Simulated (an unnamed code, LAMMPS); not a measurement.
## A ladder of settings on amorphous Si (76 atoms)

One fixed geometry of amorphous Si (76 atoms) is solved on a ladder of settings. A setting counts as converged where the r.m.s. difference of forces stays under 1 % of the r.m.s. force.

Main program and level: unnamed code; Kohn-Sham DFT, PBE, PAW (set soft_2), plane waves.

**Experiments to compare with.** Si-Si coordination number quoted from the high-resolution X-ray diffraction study of Laaziri et al (as quoted in “Relationship between diffraction peak, network topology, and amorphous-forming ability in silicon and silica”, 2021, PMC8590056): number of Si about Si 3.9.

**1. Set-up**

The cell holds 76 atoms: 76 Si. Its edges and angles: a = 11.521 Å, b = 11.521 Å, c = 11.521 Å, α = 90.0°, β = 90.0°, γ = 90.0°. 76 atoms (76 Si) placed at random at 2.32 g/cm³, melted at 3500 K for 10 ps at fixed volume with the Tersoff potential (Tersoff, Phys. Rev. B 39, 5566 (1989)). Quenched from 3100 K to 500 K at 10 K/ps and fixed volume, annealed at 900 K for 50 ps, held 5 ps.

Limits known from the start: The quench rate of 10 K/ps is many orders above laboratory rates, so the cell is likely richer in defects and strain than a real sample. The starting topology of bonds comes from the classical model, and needn't be the one that DFT or experiment would give. Only the Γ point is sampled in the main run, in a cell whose shortest periodic width is 12 Å.

**2. The classical run that made the cell**

A classical potential supplies the starting structure, since it reaches far longer times than DFT.

This step: classical MD, Tersoff potential (Tersoff, Phys. Rev. B 39, 5566 (1989)) (LAMMPS 22 Jul 2025 - Update 4).

The input, in.lmp:

```
# melt-quench of Si76
units metal
atom_style atomic
boundary p p p
region box block 0 11.5206 0 11.5206 0 11.5206
create_box 1 box
mass 1 28.0850   # Si
create_atoms 1 random 76 42861 NULL overlap 1.96 maxtry 2000
pair_style tersoff
pair_coeff * * SiCGe.tersoff Si(D)
neigh_modify delay 0 every 1 check yes
thermo_style custom step time temp pe press density
thermo_modify norm yes
timestep 0.001
thermo 100
min_style cg
minimize 1e-4 1e-4 200 2000
reset_timestep 0
velocity all create 3500 42862 mom yes dist gaussian
fix lim all nve/limit 0.05
fix lan all langevin 3500 3500 0.1 42863 zero yes
thermo 500
run 1000 post no
unfix lim
unfix lan
thermo 1666
fix md all nvt temp 3500 3500 0.1
run 10000 post no
unfix md
thermo 1000
fix md all nvt temp 3500 3100 0.1
run 3000 post no
unfix md
compute msd all msd com yes
# [... 20 lines left out ...]
fix md all nvt temp 900 500 0.1
run 10000 post no
unfix md
thermo 2500
fix md all nvt temp 500 500 0.1
run 5000 post no
unfix md
write_dump all custom glass.dump id type xs ys zs modify sort id
```

Command:

```
lmp -in in.lmp -log none -nocite
```

Numbers of over 12 decimals in the logs are rounded to 6 here.

The log of the run:

```text
LAMMPS (22 Jul 2025 - Update 4)
Created orthogonal box = (0 0 0) to (11.5206 11.5206 11.5206)
Created 76 atoms
   Step          Time           Temp          PotEng         Press         Density
         0   0              0             -2.3338114      145618.72      2.3179912
        40   0.04           0             -3.6132243      30548.495      2.3179912
40 steps with 76 atoms
Minimization stats:
  Stopping criterion = energy tolerance
  Energy initial, next-to-last, final =
     -2.33381136063085  -3.61292929306596  -3.61322429535803
  Force two-norm initial, final = 79.010211 3.1350161
  Iterations, force evaluations = 40 64
   Step          Time           Temp          PotEng         Press         Density
         0   0              3500          -3.6132243      54250.646      2.3179912
       500   0.5            3854.2899     -3.6264896     -23792.638      2.3179912
      1000   1              3265.0059     -3.6441865     -12748.738      2.3179912
1000 steps with 76 atoms
   Step          Time           Temp          PotEng         Press         Density
      1000   1              3265.0059     -3.6441865     -12748.738      2.3179912
      1666   1.666          3495.9051     -3.6688733     -17452.361      2.3179912
[... 7 lines left out ...]
   Step          Time           Temp          PotEng         Press         Density
[... 4 lines left out ...]
3000 steps with 76 atoms
   Step          Time           Temp          PotEng         Press         Density
[... 6 lines left out ...]
5000 steps with 76 atoms
== T3100: mean square displacement over the hold 15.95 A^2
   Step          Time           Temp          PotEng         Press         Density
[... 12 lines left out ...]
260000 steps with 76 atoms
   Step          Time           Temp          PotEng         Press         Density
[... 4 lines left out ...]
5000 steps with 76 atoms
   Step          Time           Temp          PotEng         Press         Density
[... 8 lines left out ...]
50000 steps with 76 atoms
   Step          Time           Temp          PotEng         Press         Density
[... 4 lines left out ...]
10000 steps with 76 atoms
   Step          Time           Temp          PotEng         Press         Density
    344000   344            442.39063     -4.2690641     -4017.9514      2.3179912
    345000   345            561.7761      -4.2636539      5979.4247      2.3179912
    347500   347.5          612.27228     -4.2637562     -337.89601      2.3179912
    349000   349            455.92331     -4.2725193      1559.4435      2.3179912
5000 steps with 76 atoms
```

**3. Plane-wave single point**

The first run fixes the reference, at a cutoff of 420 eV.

The input, input.yaml:

```yaml
crystal:
  lattice:
    - [11.5206, 0.0, 0.0]
    - [0.0, 11.5206, 0.0]
    - [0.0, 0.0, 11.5206]
  atoms:
    - { symbol: Si, position: [0.95, 0.28552, 0.07037] }
    - { symbol: Si, position: [0.64106, 0.37171, 0.10822] }
    - { symbol: Si, position: [0.06368, 0.07066, 0.20779] }
    - { symbol: Si, position: [0.29236, 0.29258, 0.07379] }
    - { symbol: Si, position: [0.89287, 0.31356, 0.57323] }
    - { symbol: Si, position: [0.69684, 0.04495, 0.04457] }
    - { symbol: Si, position: [0.69534, 0.29656, 0.58705] }
    - { symbol: Si, position: [0.4938, 0.7925, 0.74485] }
    - { symbol: Si, position: [0.20573, 0.5953, 0.2961] }
    - { symbol: Si, position: [0.22056, 0.80848, 0.58627] }
    - { symbol: Si, position: [0.87022, 0.62539, 0.46932] }
    - { symbol: Si, position: [0.81901, 0.62821, 0.80846] }
    - { symbol: Si, position: [0.2523, 0.20827, 0.88077] }
    - { symbol: Si, position: [0.12072, 0.4444, 0.73406] }
    - { symbol: Si, position: [0.99357, 0.05757, 0.71783] }
    - { symbol: Si, position: [0.2888, 0.30945, 0.69567] }
    - { symbol: Si, position: [0.29405, 0.9171, 0.03733] }
    - { symbol: Si, position: [0.03432, 0.16731, 0.90136] }
    - { symbol: Si, position: [0.7671, 0.54377, 0.11797] }
    - { symbol: Si, position: [0.96724, 0.50327, 0.03988] }
    - { symbol: Si, position: [0.27633, 0.86382, 0.39973] }
    - { symbol: Si, position: [0.53303, 0.97594, 0.15672] }
    - { symbol: Si, position: [0.31265, 0.35567, 0.46859] }
    - { symbol: Si, position: [0.66371, 0.22923, 0.77096] }
    - { symbol: Si, position: [0.95813, 0.77817, 0.76921] }
    - { symbol: Si, position: [0.21972, 0.57791, 0.86097] }
    - { symbol: Si, position: [0.6526, 0.3857, 0.9099] }
    - { symbol: Si, position: [0.33483, 0.65216, 0.70124] }
    - { symbol: Si, position: [0.4369, 0.71169, 0.38334] }
    - { symbol: Si, position: [0.55015, 0.7061, 0.92803] }
    - { symbol: Si, position: [0.3985, 0.1341, 0.17345] }
    - { symbol: Si, position: [0.452, 0.24083, 0.34839] }
    - { symbol: Si, position: [0.3392, 0.48631, 0.00599] }
    - { symbol: Si, position: [0.05768, 0.67875, 0.94308] }
    - { symbol: Si, position: [0.32414, 0.08017, 0.43076] }
    - { symbol: Si, position: [0.99064, 0.99008, 0.0301] }
    - { symbol: Si, position: [0.76493, 0.21411, 0.13464] }
    - { symbol: Si, position: [0.11769, 0.29032, 0.40339] }
    - { symbol: Si, position: [0.11996, 0.2684, 0.19324] }
    - { symbol: Si, position: [0.56597, 0.5641, 0.39478] }
    - { symbol: Si, position: [0.48467, 0.98864, 0.75568] }
    - { symbol: Si, position: [0.74266, 0.61316, 0.61405] }
    - { symbol: Si, position: [0.55781, 0.85215, 0.46454] }
    - { symbol: Si, position: [0.79897, 0.81713, 0.25631] }
    - { symbol: Si, position: [0.05053, 0.47341, 0.23422] }
    - { symbol: Si, position: [0.31806, 0.01671, 0.85336] }
    - { symbol: Si, position: [0.50328, 0.50569, 0.88641] }
    - { symbol: Si, position: [0.66175, 0.04506, 0.83544] }
    - { symbol: Si, position: [0.1144, 0.81831, 0.07115] }
    - { symbol: Si, position: [0.65, 0.9441, 0.30871] }
    - { symbol: Si, position: [0.81737, 0.88369, 0.06603] }
    - { symbol: Si, position: [0.76281, 0.11168, 0.31459] }
    - { symbol: Si, position: [0.7476, 0.70765, 0.9852] }
    - { symbol: Si, position: [0.50111, 0.43089, 0.25229] }
    - { symbol: Si, position: [0.44929, 0.78704, 0.08282] }
    - { symbol: Si, position: [0.0185, 0.73878, 0.58223] }
    - { symbol: Si, position: [0.43618, 0.47117, 0.69094] }
    - { symbol: Si, position: [0.96359, 0.82128, 0.38213] }
    - { symbol: Si, position: [0.25277, 0.99783, 0.22608] }
    - { symbol: Si, position: [0.12654, 0.77968, 0.27882] }
    - { symbol: Si, position: [0.82312, 0.93815, 0.74329] }
    - { symbol: Si, position: [0.50458, 0.0323, 0.54696] }
    - { symbol: Si, position: [0.60671, 0.47635, 0.57084] }
    - { symbol: Si, position: [0.954, 0.02662, 0.36787] }
    - { symbol: Si, position: [0.96378, 0.31555, 0.76733] }
    - { symbol: Si, position: [0.62366, 0.17242, 0.45229] }
    - { symbol: Si, position: [0.98445, 0.44397, 0.4331] }
    - { symbol: Si, position: [0.18186, 0.97773, 0.71227] }
    - { symbol: Si, position: [0.10475, 0.54941, 0.56191] }
    - { symbol: Si, position: [0.39065, 0.60798, 0.19274] }
    - { symbol: Si, position: [0.84861, 0.43674, 0.87527] }
    - { symbol: Si, position: [0.30709, 0.57257, 0.48685] }
    - { symbol: Si, position: [0.01095, 0.14443, 0.52163] }
    - { symbol: Si, position: [0.21074, 0.13566, 0.58545] }
    - { symbol: Si, position: [0.6781, 0.80825, 0.62816] }
    - { symbol: Si, position: [0.74478, 0.62715, 0.3055] }
kpoints:
  mp_grid: { grid: [1, 1, 1] }
hamiltonian:
  xc: pbe
scf:
  occupations: { method: gaussian, width: 0.025 }
output:
  forces: true
  stress: true
  populations: true
  dos:
    method: { smearing: { sigma: 0.1 } }
    de: 0.1
    projected: { site_lists: { Si: [Si] } }
  eigenvalues: true
  write_density: true
  write_potential: true
  volumetric_format: npy
  elf: true
```

Command:

```
dft run input.yaml --threads 4 --pin off --max-ram 8192MiB --backend cpu --events-out ev --progress --plain --runs-dir out
```

The log of the run:

```text
Engine: dft, x86_64-unknown-linux-gnu
Pseudopotentials: kind: paw
Pseudopotential: Si, paw, valence charge 4, recommended cutoff 420 eV (normal), Si.paw
[... 5 lines on functional and potentials left out ...]
Crystal: 76 atoms, lattice volume = 1529.063 Å³
Basis set: ecut = 420 eV, 29855 PW (Γ), exchange–correlation on 160×160×160 points (8 copies of the dense FFT grid, shifted against one another)
Bands: 228, of which v1, the nominal top of the filled ones, is band 152 counted from 1 (151 counted from 0)
Symmetry: 1 space group operations
Space group: P1 (ITA 1), of the structure as read, at distance tolerance 1.2e-4 Å
k-points: 1
[... 3 lines on functional and potentials left out ...]
Initial density: superposition of atomic densities (neutral atoms: chi_scale 0, normalization atom), corrected by the library's trained network
Initial wavefunctions: pseudopotential atomic-orbital guess
Functional: x = pbe(κ = 0.804, μ = 0.219515), c = pbe(β = 0.066725)
SCF iter   1: F=—  HF=-48295.515073 eV  |F-HF|=—  |Δ(HF+E_count)|=         —  Δρ=4.29e-3  dr2=8.49e-1  ethr=1.77e-3  ⟨swp⟩=6.0  Hψ=1064  notcnv=0  defer=32
preconditioner: auto → Resta (q_TF=auto, 2.084 Å⁻¹)  ε∞=6.0  [insulator: Δε(μ)=0.128 eV  Ē_g=7.441 eV  σ=0.025 eV  W_gap=1.00  n_scr=250 (ndim 8)  ℏωp=16.6 eV  f_vac=0.001  D(μ)=0.12/eV (n_scr^D=0)  ε∞_Penn≈6.0]
SCF iter   2: F=—  HF=-48295.408173 eV  |F-HF|=—  |Δ(HF+E_count)|=   1.07e-1  Δρ=2.26e-3  dr2=1.51e-1  ethr=2.79e-4  ⟨swp⟩=2.0  Hψ=264  notcnv=0  defer=57
SCF iter   3: F=—  HF=-48295.388700 eV  |F-HF|=—  |Δ(HF+E_count)|=   1.95e-2  Δρ=5.24e-4  dr2=6.70e-3  ethr=4.96e-5  ⟨swp⟩=3.0  Hψ=318  notcnv=0  defer=65
SCF iter   4: F=—  HF=-48295.390017 eV  |F-HF|=—  |Δ(HF+E_count)|=   1.32e-3  Δρ=1.64e-4  dr2=9.50e-4  ethr=2.20e-6  ⟨swp⟩=3.0  Hψ=315  notcnv=0  defer=65
SCF iter   5: F=—  HF=-48295.390537 eV  |F-HF|=—  |Δ(HF+E_count)|=   5.20e-4  Δρ=5.36e-5  dr2=1.89e-4  ethr=3.12e-7  ⟨swp⟩=2.0  Hψ=245  notcnv=0  defer=65
SCF iter   6: F=—  HF=-48295.390630 eV  |F-HF|=—  |Δ(HF+E_count)|=   9.35e-5  Δρ=2.02e-5  dr2=2.60e-5  ethr=6.22e-8  ⟨swp⟩=2.0  Hψ=245  notcnv=0  defer=65
SCF iter   7: F=—  HF=-48295.390696 eV  |F-HF|=—  |Δ(HF+E_count)|=   6.63e-5  Δρ=7.44e-6  dr2=2.88e-6  ethr=8.55e-9  ⟨swp⟩=2.0  Hψ=375  notcnv=0  defer=65
SCF iter   8: F=—  HF=-48295.390699 eV  |F-HF|=—  |Δ(HF+E_count)|=   2.64e-6  Δρ=2.51e-6  dr2=3.04e-7  ethr=9.49e-10  ⟨swp⟩=2.0  Hψ=310  notcnv=0  defer=65
SCF iter   9: F=-48295.390699 eV  HF=-48295.390699 eV  |F-HF|=3.83e-9  |Δ(HF+E_count)|=   3.13e-7  Δρ=8.50e-7  dr2=4.14e-8  ethr=3.29e-11  ⟨swp⟩=22.0  Hψ=2146  notcnv=0
SCF 1 converged in 9 iterations: F = -48295.390699 eV  dr2 = 4.14e-8
  greatest PAW one-centre occupation: 0.680 electrons in one spin orbital (limit 2), on the Si atom at site 37 (counted from 0), in its partial waves of l = 0
SCF converged after 9 iterations
Free energy (F): -48295.390699 eV
Harris-Foulkes:  -48295.390699 eV  (|F-HF|=3.83e-9)
Internal energy: -48295.390035 eV  (E = F + TS)
E sigma→0 (E₀):  -48295.390367 eV
Entropy (-TS):   -0.000665 eV (-0.009 meV/atom)
Fermi energy:    6.415985 eV
--- Per-component energies (eV) ---
  E_band       = 367.473106
  E_kinetic    = 3028.666967
  E_local      = -2324.554962  (includes V_loc(G=0)·N_el)
  E_nonlocal   = 1961.499480
  E_hartree    = 705.207398
  E_xc         = -4181.344893
  E_vxc        = -3534.563167  (∫ρ·V_xc dr)
  E_paw        = -38956.006610  (= ΣΔE_a)
  E_vpaw       = -173.990081  (= ΣTr[D̂ρ^β])
  E_aug_tail   = 0.000487  (compensation charges beyond the density's cutoff)
  E_ewald      = -8528.857901
  E_smearing   = -0.000665  (= −TS)
  E_closure    = -0.000000  (closes the sum)
  Σ components = -48295.390699   (vs F -48295.390699, Δ=0.00e0)
--- Forces (eV/Å), atoms counted from 1 ---
  atom   1  Si     0.45103709     0.00297809    -0.56210553
  atom   2  Si     0.29690765     0.70867328     0.65953975
  atom   3  Si    -0.01343587    -0.18784155    -0.73268012
  atom   4  Si    -0.03513306    -0.82002620    -0.68588292
  atom   5  Si     1.24604579    -0.53229489    -0.18485622
  atom   6  Si    -1.05807721    -0.49847916    -0.63671262
  atom   7  Si    -0.29626995     0.21971494     0.10392437
  atom   8  Si     0.96102566    -1.42275657     0.21158510
  atom   9  Si     0.78368617    -0.60027804     0.13096506
  atom  10  Si    -0.18622396     0.14787533     1.14781676
  atom  11  Si     1.06455139    -0.67927880    -1.18517039
  atom  12  Si     0.56315380    -0.26571177    -0.66452497
  atom  13  Si    -0.59630429     0.10676575     0.67126293
  atom  14  Si     1.08173483    -0.21263145     0.16186701
[...]
atom  75  Si    -0.44099540     0.01822463     0.03869323
  atom  76  Si    -0.27642375     0.08607054    -0.49302219
  max |Σ_I F_I| component: 2.45e-5 eV/Å
--- Stress (GPa, compression-positive) ---
        0.081829      -0.740814       0.643235
       -0.740814      -0.850512       1.124097
        0.643235       1.124097       0.134820
  P = ⅓ Tr σ = -0.2113 GPa (-2.113 kbar)
--- Band table (eV) ---
  k-point 0: bands = ["-6.0082", "-5.2281", "-5.1765", "-5.1617", [... 212 levels ...], "9.8777", "9.9128", "9.9549", "9.9959", "10.0611", "10.1364", "10.1613", "10.2171", "10.2373", "10.2451", "10.2911", "10.3440"]
--- Löwdin populations: 76 sites ---
  site symbol       q [e]
     0     Si      3.9290
     1     Si      3.9586
     2     Si      3.9184
[...]
75     Si      3.9899
  spilling = 0.012376 (of n_electrons = 304.000000)
```

Wall time 6.2 s (4 threads of Intel Xeon 6975P-C (Granite Rapids), shared host); peak memory 1.4 GiB; 23 s of CPU time.

Reading the cycles: dr2 is the Hartree energy of the density residual (eV), the measure of convergence; HF is the Harris–Foulkes estimate of the energy, which meets the free energy F at convergence.

Numbers from this run:

| Quantity | Value |
| --- | --- |
| free energy | -48295.3907 eV |
| free energy per atom | -635.4657 eV/atom |
| SCF cycles | 9 |
| pressure | -0.2113 GPa |
| r.m.s. force component | 0.6032 eV/Å |
| longest force | 2.277 eV/Å |
| Fermi energy | 6.416 eV |
| spacing of highest filled and lowest empty level | 0.0968 eV |
| spilling of the projection | 0.01238 |

The r.m.s. force component of 0.60 eV/Å and the pressure of -0.21 GPa set the scale for the differences below.

**4. Functional r2SCAN (500 eV)**

The meta-GGA r2SCAN uses the kinetic energy density as well as the density and its gradient. Besides, the cutoff goes from 420 to 500 eV.

This step: Kohn-Sham DFT, r2SCAN, PAW (set soft_2), plane waves (unnamed code).

input.yaml: that of step 3 with these lines changed.

```diff
@@ -10,3 +10,3 @@
 hamiltonian:
-  xc: pbe
+  xc: r2scan
 scf:
@@ -22,5 +22 @@
   eigenvalues: true
-  write_density: true
-  write_potential: true
-  volumetric_format: npy
-  elf: true
```

The log of the run:

```text
[...]
Crystal: 76 atoms, lattice volume = 1529.063 Å³
Basis set: ecut = 500 eV, 38911 PW (Γ), exchange–correlation on 360×360×360 points (64 copies of the dense FFT grid, shifted against one another)
Bands: 228, of which v1, the nominal top of the filled ones, is band 152 counted from 1 (151 counted from 0)
Symmetry: 1 space group operations
[...]
k-points: 1
[...]
SCF iter   1: F=—  HF=-48537.840175 eV  |F-HF|=—  |Δ(HF+E_count)|=         —  Δρ=5.84e-3  dr2=1.03e0  dr2_τ=3.88e-1  ethr=1.77e-3  ⟨swp⟩=6.0  Hψ=1066  notcnv=0  defer=34
[...]
SCF iter  10: F=—  HF=-48538.385951 eV  |F-HF|=—  |Δ(HF+E_count)|=   1.81e-7  Δρ=2.46e-6  dr2=5.17e-7  dr2_τ=2.10e-9  ethr=7.26e-10  ⟨swp⟩=2.0  Hψ=263  notcnv=0  defer=65
SCF iter  11: F=-48538.385951 eV  HF=-48538.385951 eV  |F-HF|=2.55e-8  |Δ(HF+E_count)|=   3.66e-8  Δρ=1.20e-6  dr2=9.07e-8  dr2_τ=4.09e-10  ethr=3.29e-11  ⟨swp⟩=13.0  Hψ=1427  notcnv=0
SCF 1 converged in 11 iterations: F = -48538.385951 eV  dr2 = 9.07e-8
[...]
SCF converged after 11 iterations
Free energy (F): -48538.385951 eV
[...]
Internal energy: -48538.385501 eV  (E = F + TS)
E sigma→0 (E₀):  -48538.385726 eV
Entropy (-TS):   -0.000450 eV (-0.006 meV/atom)
Fermi energy:    6.449107 eV
[...]
Σ components = -48538.385951   (vs F -48538.385951, Δ=0.00e0)
--- Forces (eV/Å), atoms counted from 1 ---
  atom   1  Si     0.54838264     0.05465828    -0.54769647
  atom   2  Si     0.42142397     0.77108221     0.65407517
  atom   3  Si     0.03357504    -0.21670740    -0.72616134
  atom   4  Si    -0.09601386    -0.91339125    -0.78662478
[...]
atom  76  Si    -0.27277327     0.13159914    -0.51624206
  max |Σ_I F_I| component: 2.78e-5 eV/Å
--- Stress (GPa, compression-positive) ---
       -0.917920      -0.883858       0.748408
       -0.883857      -2.055581       1.345418
        0.748408       1.345418      -1.020037
  P = ⅓ Tr σ = -1.3312 GPa (-13.312 kbar)
--- Band table (eV) ---
[...]
--- Löwdin populations: 76 sites ---
  site symbol       q [e]
     0     Si      3.9265
     1     Si      3.9578
     2     Si      3.9136
[...]
75     Si      3.9883
  spilling = 0.012866 (of n_electrons = 304.000000)
```

Elapsed: 22 s, on 4 threads; peak memory 3.9 GiB; 84 s of CPU time.

Forces differ from the reference by 75 meV/Å r.m.s., 12 % of their size; the pressure by -1.1 GPa. It took 22 s and 11 cycles; the reference's time can't be set against it, since the two runs asked for unlike analyses.

(Part 1 of 3 ends here.)

[Logs are printed without paths, hosts, clocks, repeated set-up lines and the standing remarks that a program may print on its own settings, such as how far it seeks lower states.]

[Hosts, paths, dates, database ids (printed as entryN), source tags and the programs' standing remarks are cut or masked in the printed files.]
